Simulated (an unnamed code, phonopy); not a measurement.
Records of electronic-structure calculations.

```
Eu (Im-3m): thermal expansion from first principles
1.0
    -2.19263    2.19263    2.19263
     2.19263   -2.19263    2.19263
     2.19263    2.19263   -2.19263
Eu
1
Direct
  0.00000 0.00000 0.00000
# method: DFT PBE, scalar-relativistic, plane waves, PAW
# program: the unnamed code and phonopy 4.10.0
# settings of one run: cutoff 487.2 eV, 16×16×16 k-mesh, Gaussian occupations, smearing width 0.15 eV, collinear spin, highest temperature 1200 K, 2×2×2 q-mesh, starting moments 7.72 μB
# cost: 7 runs, 30 min in all on 4 threads of Arm Neoverse V2, shared host (the runs of this entry)
# notes: The database entry behind the starting cell differs from later determinations by our own check (about 0.5 % long). The run is spin-polarised, with a total moment of 7.28 μB a cell (absolute 7.28). The program’s warnings: given moment on shells and thermal expansion settings. C_P at room temperature is 106 % of the classical 3R an atom; C_V is 104 %, and the rest is expansion work. In this metal the study includes the electrons’ free energy, which adds a term that grows with temperature, so the heat capacities need not level off at 3R.
# settings of these figures: PBE, 487.2 eV, k 16×16×16, q 2×2×2
# volume expansion coefficient at 298 K: 85.81 1e-6/K
# C_P at 298 K: 26.50 J/mol-atom/K
# entropy at 298 K: 60.93 J/mol-atom/K
# isothermal bulk modulus at 298 K: 11.93 GPa
# Grüneisen parameter at 298 K: 1.027
# volume at 298 K: 43.03 Å³/atom
# principal linear expansion coefficients at 298 K: 28.6, 28.6, 28.6 1e-6/K
```

[Logs are printed without paths, hosts, clocks, repeated set-up lines and the standing remarks that a program may print on its own settings, such as how far it seeks lower states.]

[Hosts, paths, dates, database ids (printed as entryN), source tags and the programs' standing remarks are cut or masked in the printed files.]

[A step with changed settings may run another functional than the one named; its input shows which.]
